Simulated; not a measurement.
# The hydrogen interstitial H_i (antibonding, by C) in CaC2 (C2/m) at charge +1

How does the lattice of CaC2 (C2/m) respond to H_i (antibonding, by C) at charge +1, and which states lie at the filling edge? The model is a cell of 48 host atoms with 1 H put in.

Main program and level: unnamed code; plane-wave PAW DFT, LDA; relaxation and single points of a defect supercell at fixed charge in a uniform background.

**1. Starting point**

The cell holds 49 atoms: 16 Ca, 32 C and 1 H. Cell: a = 12.020 Å, b = 9.262 Å, c = 12.020 Å, α = 99.4°, β = 144.0°, γ = 94.8°. It derives from CaC2 (space group C2/m). Nearest the centre at fractional (0.420, 0.736, 0.316): H49 at 0.00 Å, C44 at 1.06 Å, Ca4 at 1.48 Å, C38 at 2.31 Å, C18 at 2.67 Å, C22 at 2.67 Å, Ca2 at 2.88 Å, Ca6 at 2.88 Å. The cell carries charge +1.

The host's dielectric constants go in as inputs: principal values (3.70, 4.21, 4.34) for the electrons alone, principal values (8.41, 9.15, 10.14) with the ions, from a response run on this crystal (DFPT, PBEsol) at that run's own cell.

The cell's shortest repeat is 7.4 Å.

**2. Relaxation, LDA**

Each atom starts 0.03 Å or so off its site in a random direction: a symmetric start keeps its symmetry, and would miss off-centre moves and Jahn–Teller distortions. Forces are taken at the zone centre alone. The cell holds 1 electron fewer than the neutral one, with a uniform background that keeps it neutral on the whole.

Contents of qp1.relax_smeared/input.yaml:

```yaml
crystal:
  lattice:
    - [-9.0656859, 3.71845014, 6.96194584]
    - [4.85255572, -3.71845014, 6.95712565]
    - [9.0656859, 3.71845014, -6.96194584]
  atoms:
    - { symbol: Ca, position: [0.12668746, 0.02747533, 0.40078786] }
    - { symbol: Ca, position: [0.12668746, 0.52747533, 0.90078786] }
    - { symbol: Ca, position: [0.37668746, 0.27747533, 0.90078786] }
    - { symbol: Ca, position: [0.37668746, 0.77747533, 0.40078786] }
    - { symbol: Ca, position: [0.62668746, 0.02747533, 0.90078786] }
    - { symbol: Ca, position: [0.62668746, 0.52747533, 0.40078786] }
    - { symbol: Ca, position: [0.87668746, 0.27747533, 0.40078786] }
    - { symbol: Ca, position: [0.87668746, 0.77747533, 0.90078786] }
    - { symbol: Ca, position: [0.12331254, 0.22252467, 0.09921214] }
    - { symbol: Ca, position: [0.12331254, 0.72252467, 0.59921214] }
    - { symbol: Ca, position: [0.37331254, 0.47252467, 0.59921214] }
    - { symbol: Ca, position: [0.37331254, 0.97252467, 0.09921214] }
    - { symbol: Ca, position: [0.62331254, 0.22252467, 0.59921214] }
    - { symbol: Ca, position: [0.62331254, 0.72252467, 0.09921214] }
    - { symbol: Ca, position: [0.87331254, 0.47252467, 0.09921214] }
    - { symbol: Ca, position: [0.87331254, 0.97252467, 0.59921214] }
    - { symbol: C, position: [0.03294441, 0.07335508, 0.54041067] }
    - { symbol: C, position: [0.03294441, 0.57335508, 0.04041067] }
    - { symbol: C, position: [0.28294441, 0.32335508, 0.04041067] }
    - { symbol: C, position: [0.28294441, 0.82335508, 0.54041067] }
    - { symbol: C, position: [0.53294441, 0.07335508, 0.04041067] }
    - { symbol: C, position: [0.53294441, 0.57335508, 0.54041067] }
    - { symbol: C, position: [0.78294441, 0.32335508, 0.54041067] }
    - { symbol: C, position: [0.78294441, 0.82335508, 0.04041067] }
    - { symbol: C, position: [0.21705559, 0.17664492, 0.95958933] }
    - { symbol: C, position: [0.21705559, 0.67664492, 0.45958933] }
    - { symbol: C, position: [0.46705559, 0.42664492, 0.45958933] }
    - { symbol: C, position: [0.46705559, 0.92664492, 0.95958933] }
    - { symbol: C, position: [0.71705559, 0.17664492, 0.45958933] }
    - { symbol: C, position: [0.71705559, 0.67664492, 0.95958933] }
    - { symbol: C, position: [0.96705559, 0.42664492, 0.95958933] }
    - { symbol: C, position: [0.96705559, 0.92664492, 0.45958933] }
    - { symbol: C, position: [0.02971284, 0.25503965, 0.22532681] }
    - { symbol: C, position: [0.02971284, 0.75503965, 0.72532681] }
    - { symbol: C, position: [0.27971284, 0.00503965, 0.22532681] }
    - { symbol: C, position: [0.27971284, 0.50503965, 0.72532681] }
    - { symbol: C, position: [0.52971284, 0.25503965, 0.72532681] }
    - { symbol: C, position: [0.52971284, 0.75503965, 0.22532681] }
    - { symbol: C, position: [0.77971284, 0.00503965, 0.72532681] }
    - { symbol: C, position: [0.77971284, 0.50503965, 0.22532681] }
    - { symbol: C, position: [0.22028716, 0.49496035, 0.77467319] }
    - { symbol: C, position: [0.22028716, 0.99496035, 0.27467319] }
    - { symbol: C, position: [0.47028716, 0.24496035, 0.77467319] }
    - { symbol: C, position: [0.47028716, 0.74496035, 0.27467319] }
    - { symbol: C, position: [0.72028716, 0.49496035, 0.27467319] }
    - { symbol: C, position: [0.72028716, 0.99496035, 0.77467319] }
    - { symbol: C, position: [0.97028716, 0.24496035, 0.27467319] }
    - { symbol: C, position: [0.97028716, 0.74496035, 0.77467319] }
  supercell: [1, 1, 1]
  defects:
    - { interstitial: { symbol: H, position: [0.419719, 0.736069, 0.31635] } }
total_charge: 1
basis:
  ecutwfc: 420
  xc_grid: 2
hamiltonian:
  xc: lda
kpoints:
  mp_grid: { grid: [1, 1, 1] }
scf:
  occupations: { method: fermi_dirac, width: 0.01 }
  max_iter: 60
output:
  forces: true
  charged_corrections:
    epsilon: [[4.32, 0.0, -0.05], [0.0, 3.7, 0.0], [-0.05, 0.0, 4.23]]
    static_epsilon: [[8.89, 0.0, 0.78], [0.0, 9.15, 0.0], [0.78, 0.0, 9.66]]
relax:
  f_tol: 0.01
  max_steps: 80
  random_displacement: { amplitude: 0.03, seed: 7 }
checkpoint:
  write: "../qp1.relax_smeared.run"
  compress: false
  write_wavefunctions: true
  write_every: 100000
```

Run with:

```sh
$ dft run input.yaml --threads 4 --pin off --max-ram 7536MiB --backend cpu --events-out ev --progress --plain --runs-dir out
```

Numbers of over 12 decimals in the logs are rounded to 6 here.

The program printed:

```text
[... repeated set-up lines and file paths are left out, and long positions are rounded to six places ...]
Engine: dft, x86_64-unknown-linux-gnu
Pseudopotentials: kind: paw
Pseudopotential: Ca, paw, valence charge 10, recommended cutoff 420 eV (normal), Ca.paw
Pseudopotential: C, paw, valence charge 4, recommended cutoff 420 eV (normal), C.paw
Pseudopotential: H, paw, valence charge 1, recommended cutoff 420 eV (normal), H.paw
Functional definition: SPW92
  exchange = slater_x
  correlation = pw_c
Crystal: 49 atoms, lattice volume = 720.296 Å³
Basis set: ecut = 420 eV, 14103 PW (Γ), exchange–correlation on 162×128×162 points (8 copies of the dense FFT grid, shifted against one another)
Bands: 193, of which v1, the nominal top of the filled ones, is band 144 counted from 1 (143 counted from 0)
Symmetry: 1 space group operations
k-points: 1
Non-local potential: Ca, projectors of the file, l = 0: 3, l = 1: 2, l = 2: 2
Non-local potential: C, projectors of the file, l = 0: 2, l = 1: 2, l = 2: 1
Non-local potential: H, projectors of the file, l = 0: 2, l = 1: 1
PAW form: soft (Blöchl's): semilocal exchange-correlation on the pseudo side does not see the compensation charge
PAW frozen core: Ca, regenerated for the run's functional, and the local potential with it (the file was generated under x = pbe(κ = 0.804, μ = 0.219515), c = pbe(β = 0.066725))
PAW frozen core: C, regenerated for the run's functional, and the local potential with it (the file was generated under x = pbe(κ = 0.804, μ = 0.219515), c = pbe(β = 0.066725))
PAW one-centre angular grid: Ca, 110 points (default); XC on 64 Gauss nodes
PAW one-centre angular grid: C, 110 points (default); XC on 64 Gauss nodes
PAW one-centre angular grid: H, 110 points (default); XC on 64 Gauss nodes
Initial density: superposition of atomic densities (neutral atoms scaled as one to the charged cell's electrons: chi_scale 0, normalization atom), corrected by the library's trained network
Initial wavefunctions: pseudopotential atomic-orbital guess
Functional: x = slater, c = lda
SCF iter   1: F=—  HF=-36152.931734 eV  |F-HF|=—  |Δ(HF+E_count)|=         —  Δρ=8.46e-3  dr2=9.62e-1  ethr=1.77e-3  ⟨swp⟩=6.0  Hψ=769  notcnv=0  defer=22
preconditioner: auto → Resta (q_TF=auto, 2.342 Å⁻¹)  ε∞=3.2  [insulator: Δε(μ)=2.564 eV  Ē_g=14.776 eV  σ=0.010 eV  W_gap=1.00  n_scr=162 (ndim 8)  ℏωp=22.1 eV  f_vac=0.000  D(μ)=0.00/eV (n_scr^D=0)  ε∞_Penn≈3.2]
SCF iter   2: F=—  HF=-36152.652468 eV  |F-HF|=—  |Δ(HF+E_count)|=   2.79e-1  Δρ=4.17e-3  dr2=1.72e-1  ethr=3.34e-4  ⟨swp⟩=3.0  Hψ=309  notcnv=0  defer=44
SCF iter   3: F=—  HF=-36152.588413 eV  |F-HF|=—  |Δ(HF+E_count)|=   6.41e-2  Δρ=1.10e-3  dr2=9.69e-3  ethr=5.98e-5  ⟨swp⟩=3.0  Hψ=286  notcnv=0  defer=44
SCF iter   4: F=—  HF=-36152.585572 eV  |F-HF|=—  |Δ(HF+E_count)|=   2.84e-3  Δρ=2.22e-4  dr2=5.05e-4  ethr=3.36e-6  ⟨swp⟩=3.0  Hψ=356  notcnv=0  defer=44
SCF iter   5: F=—  HF=-36152.585450 eV  |F-HF|=—  |Δ(HF+E_count)|=   1.22e-4  Δρ=6.48e-5  dr2=3.04e-5  ethr=1.75e-7  ⟨swp⟩=2.0  Hψ=217  notcnv=0  defer=44
SCF iter   6: F=-36152.585450 eV  HF=-36152.585451 eV  |F-HF|=8.82e-7  |Δ(HF+E_count)|=   7.20e-7  Δρ=1.34e-5  dr2=1.62e-6  ethr=8.68e-10  ⟨swp⟩=5.0  Hψ=611  notcnv=0
SCF 1 converged in 6 iterations: F = -36152.585450 eV  dr2 = 1.62e-6
  greatest PAW one-centre occupation: 0.996 electrons in one spin orbital (limit 2), on the Ca atom at site 10 (counted from 0), in its partial waves of l = 0
relax step   1: F+E_penalty+E_count = -36152.58545012 eV  Δ(F+E_penalty+E_count) = +0.000e0 eV  max|allowed force component| = 6.978e0 eV/Å  Δτ_max = 0.0000 Å  (6 SCF iters, dr2 threshold 2.50e-6 eV, accepted)
[... the SCF cycles and remarks between the steps are left out from here to the last step ...]
relax step   2: F+E_penalty+E_count = -36154.25165937 eV  Δ(F+E_penalty+E_count) = -1.666e0 eV  max|allowed force component| = 2.928e0 eV/Å  Δτ_max = 0.1918 Å  (6 SCF iters, dr2 threshold 1.00e-4 eV, accepted)
relax step   3: F+E_penalty+E_count = -36154.80782770 eV  Δ(F+E_penalty+E_count) = -5.562e-1 eV  max|allowed force component| = 6.367e-1 eV/Å  Δτ_max = 0.1943 Å  (6 SCF iters, dr2 threshold 1.00e-4 eV, accepted)
relax step   4: F+E_penalty+E_count = -36154.92913800 eV  Δ(F+E_penalty+E_count) = -1.213e-1 eV  max|allowed force component| = 6.161e-1 eV/Å  Δτ_max = 0.2000 Å  (6 SCF iters, dr2 threshold 2.53e-5 eV, accepted)
relax step   5: F+E_penalty+E_count = -36155.02987007 eV  Δ(F+E_penalty+E_count) = -1.007e-1 eV  max|allowed force component| = 6.050e-1 eV/Å  Δτ_max = 0.1953 Å  (6 SCF iters, dr2 threshold 2.37e-5 eV, accepted)
relax step   6: F+E_penalty+E_count = -36155.09747106 eV  Δ(F+E_penalty+E_count) = -6.760e-2 eV  max|allowed force component| = 5.455e-1 eV/Å  Δτ_max = 0.2000 Å  (6 SCF iters, dr2 threshold 1.00e-4 eV, accepted)
relax step   7: F+E_penalty+E_count = -36155.14596841 eV  Δ(F+E_penalty+E_count) = -4.850e-2 eV  max|allowed force component| = 1.748e-1 eV/Å  Δτ_max = 0.2000 Å  (5 SCF iters, dr2 threshold 1.00e-4 eV, accepted)
relax step   8: F+E_penalty+E_count = -36155.16558720 eV  Δ(F+E_penalty+E_count) = -1.962e-2 eV  max|allowed force component| = 8.422e-2 eV/Å  Δτ_max = 0.2000 Å  (7 SCF iters, dr2 threshold 3.14e-6 eV, accepted)
relax step   9: F+E_penalty+E_count = -36155.16707527 eV  Δ(F+E_penalty+E_count) = -1.488e-3 eV  max|allowed force component| = 2.581e-1 eV/Å  Δτ_max = 0.1726 Å  (7 SCF iters, dr2 threshold 7.28e-7 eV, accepted)
relax step  10: F+E_penalty+E_count = -36155.17005296 eV  Δ(F+E_penalty+E_count) = -2.978e-3 eV  max|allowed force component| = 1.159e-1 eV/Å  Δτ_max = 0.0441 Å  (5 SCF iters, dr2 threshold 1.55e-5 eV, accepted)
relax step  11: F+E_penalty+E_count = -36155.17133895 eV  Δ(F+E_penalty+E_count) = -1.286e-3 eV  max|allowed force component| = 1.467e-2 eV/Å  Δτ_max = 0.0099 Å  (5 SCF iters, dr2 threshold 2.71e-6 eV, accepted)
SCF iter   1: F=—  HF=-36155.171560 eV  |F-HF|=—  |Δ(HF+E_count)|=         —  Δρ=2.66e-4  dr2=3.04e-4  ethr=6.85e-7  ⟨swp⟩=5.0  Hψ=435  notcnv=0  defer=44
SCF iter   2: F=—  HF=-36155.171497 eV  |F-HF|=—  |Δ(HF+E_count)|=   6.30e-5  Δρ=1.23e-4  dr2=5.90e-5  ethr=1.06e-7  ⟨swp⟩=2.0  Hψ=300  notcnv=0  defer=44
SCF iter   3: F=—  HF=-36155.171404 eV  |F-HF|=—  |Δ(HF+E_count)|=   9.23e-5  Δρ=4.83e-5  dr2=2.18e-5  ethr=2.05e-8  ⟨swp⟩=2.0  Hψ=229  notcnv=0  defer=44
SCF iter   4: F=—  HF=-36155.171400 eV  |F-HF|=—  |Δ(HF+E_count)|=   3.87e-6  Δρ=1.02e-5  dr2=5.05e-7  ethr=7.58e-9  ⟨swp⟩=2.0  Hψ=228  notcnv=0  defer=44
SCF iter   5: F=—  HF=-36155.171400 eV  |F-HF|=—  |Δ(HF+E_count)|=   2.23e-8  Δρ=4.25e-6  dr2=1.94e-7  ethr=3.47e-11  ⟨swp⟩=4.0  Hψ=613  notcnv=0
SCF iter   6: F=-36155.171400 eV  HF=-36155.171400 eV  |F-HF|=2.65e-9  |Δ(HF+E_count)|=   3.21e-8  Δρ=1.12e-6  dr2=8.78e-9  ethr=3.47e-11  ⟨swp⟩=4.0  Hψ=470  notcnv=0
SCF 12 converged in 6 iterations: F = -36155.171400 eV  dr2 = 8.78e-9
relax step  12: F+E_penalty+E_count = -36155.17140033 eV  Δ(F+E_penalty+E_count) = -6.138e-5 eV  max|allowed force component| = 5.925e-3 eV/Å  Δτ_max = 0.0028 Å  (6 SCF iters, accepted)
NSCF: frozen V_eff on 1 k-points
the band table was solved once a step of the walk had ended and its energy, with any forces and stress, was formed, with the checks that follow a solve (916 applications of the Hamiltonian). They found nothing against the state; [...]
SCF converged after 6 iterations
Free energy (F): -36155.171400 eV
Harris-Foulkes:  -36155.171400 eV  (|F-HF|=2.65e-9)
Internal energy: -36155.171400 eV  (E = F + TS)
E sigma→0 (E₀):  -36155.171400 eV
Fermi energy:    6.077176 eV
--- Per-component energies (eV) ---
  E_band       = -2287.844026
  E_kinetic    = 7244.766482
  E_local      = -15012.687455  (includes V_loc(G=0)·N_el)
  E_nonlocal   = 2007.526347
  E_hartree    = 4673.376865
  E_xc         = -3672.436078
  E_vxc        = -4594.328806  (∫ρ·V_xc dr)
  E_paw        = -15984.521137  (= ΣΔE_a)
  E_vpaw       = -1279.873225  (= ΣTr[D̂ρ^β])
  E_aug_tail   = -0.000981  (compensation charges beyond the density's cutoff)
  E_ewald      = -15417.736736
  E_core_change = 6.541293  (= ΣΔE_core)
  E_smearing   = -0.000000  (= −TS)
  E_closure    = -0.000000  (closes the sum)
  E_deformation_potential = 15.103134  (in the stress; not in F)
  Σ components = -36155.171400   (vs F -36155.171400, Δ=0.00e0)
--- Forces (eV/Å), atoms counted from 1 ---
  atom   1  Ca     0.00031669     0.00077747     0.00103110
  atom   2  Ca     0.00137385     0.00010935     0.00107118
  [... 1 atom left out ...]
  atom   4  Ca    -0.00190450     0.00055919     0.00042311
  [... 1 atom left out ...]
  atom   6  Ca     0.00237097    -0.00034321     0.00106382
  [... 11 atoms left out ...]
  atom  18  C     -0.00024558    -0.00064304     0.00027552
  [... 3 atoms left out ...]
  atom  22  C      0.00133294     0.00116853    -0.00210405
  [... 12 atoms left out ...]
  atom  35  C     -0.00010778     0.00127903     0.00022051
  [... 2 atoms left out ...]
  atom  38  C      0.00094055     0.00156118    -0.00085668
  atom  39  C      0.00015341    -0.00173951     0.00091502
  [... 4 atoms left out ...]
  atom  44  C     -0.00310697    -0.00330304     0.00592520
  [... 4 atoms left out ...]
  atom  49  H      0.00122103     0.00214385    -0.00321022
  max |Σ_I F_I| component: 2.20e-5 eV/Å
--- Charged-cell corrections in eV (Makov–Payne, q = +1.000 e, ε = [[8.890, 0.000, 0.780], [0.000, 9.150, 0.000], [0.780, 0.000, 9.660]]) ---
  F (periodic)     = -36155.171400  (uncorrected; the corrections below are reported, never added to it)
  E_corr1          = +0.230997  (monopole, q²α_M/2ε̄L, of the cell on which ε is isotropic)
  F Makov-Payne    = -36154.940403  (F + E_corr1; no measured alignment; for a localised charge, not one spread in a band: unchecked)
  no potential alignment in this run, which stands beside a crystal: run the host's input off dft write-host-input, and read the two finished runs by dft place-levels (neither reads a slab, a wire or a sheet, whose cell leaves a vacuum)
--- Band table (eV) ---
  k-point 0: bands = ["-33.2523", "-33.1137", "-33.0475", "-33.0402", [... 185 left out ...] "11.7443", "11.7835", "11.7986", "11.8219"]
--- Relaxed structure (12 steps of the walk, 12 accepted, 0 SCFs on fresh bases) ---
  F+E_penalty+E_count = -36155.17140033 eV   max|allowed force component| = 5.925e-3 eV/Å
  atoms:
    - { symbol: Ca, position: [0.119785, 0.033922, 0.397590] }
    - { symbol: Ca, position: [0.125472, 0.523679, 0.897532] }
    [... 1 atom left out ...]
    - { symbol: Ca, position: [0.358645, 0.796781, 0.406250] }
    [... 1 atom left out ...]
    - { symbol: Ca, position: [0.640389, 0.506285, 0.407677] }
    [... 11 atoms left out ...]
    - { symbol: C, position: [0.042868, 0.581100, 0.047995] }
    [... 3 atoms left out ...]
    - { symbol: C, position: [0.514604, 0.582840, 0.516595] }
    [... 12 atoms left out ...]
    - { symbol: C, position: [0.276629, 0.004075, 0.222652] }
    [... 2 atoms left out ...]
    - { symbol: C, position: [0.521237, 0.752941, 0.222734] }
    - { symbol: C, position: [0.774169, 0.002679, 0.720011] }
    [... 4 atoms left out ...]
    - { symbol: C, position: [0.495500, 0.732773, 0.300969] }
    [... 4 atoms left out ...]
    - { symbol: H, position: [0.504420, 0.691294, 0.389912] }
```

Elapsed: 17 s, on 4 threads of Intel Xeon 6975P-C (Granite Rapids), shared host; peak memory 0.83 GiB; 59 s of CPU time.

Step by step:

```csv
step,energy less that of the first step (eV),largest force component (eV/Å)
1,0.0000,6.9782
2,-1.6662,2.9279
3,-2.2224,0.6367
4,-2.3437,0.6161
5,-2.4444,0.6050
6,-2.5120,0.5455
7,-2.5605,0.1748
8,-2.5801,0.0842
9,-2.5816,0.2581
10,-2.5846,0.1159
11,-2.5859,0.0147
12,-2.5860,0.0059
```

The atoms that moved most (Å, from the sites as typed, ahead of the random displacement, the mean shift of all atoms taken out):

```csv
atom,dx,dy,dz,length
H49,-0.321,0.759,-0.232,0.856
Ca4,0.304,-0.115,-0.028,0.326
C44,-0.052,0.241,-0.091,0.263
Ca6,-0.167,0.159,-0.098,0.251
C22,-0.006,-0.188,0.106,0.216
C23,-0.075,0.111,-0.059,0.146
C20,0.087,-0.055,-0.030,0.107
C27,0.020,0.005,0.100,0.102
```

The largest force component ends at 0.0059 eV/Å, within the tolerance of 0.01 eV/Å. The energy fell by 2.59 eV, counted from the randomly displaced start.

Neighbours of H49 at the end:

```csv
atom,distance (Å)
C44,1.122
C22,1.888
Ca4,2.201
C38,2.328
Ca6,2.383
C27,2.738
C39,2.904
C18,3.083
C48,3.114
```

[end of part 1 of 2]

[Logs are printed without paths, hosts, clocks, repeated set-up lines and the standing remarks that a program may print on its own settings, such as how far it seeks lower states.]

[Hosts, paths, dates, database ids (printed as entryN), source tags and the programs' standing remarks are cut or masked in the printed files.]

[A defect's name tells the site on which it was built; relaxed atoms can leave that site.]

[For some hosts the program warned that the k-mesh of the response run may be too coarse for force constants and the static dielectric constant; such warnings are not shown here.]
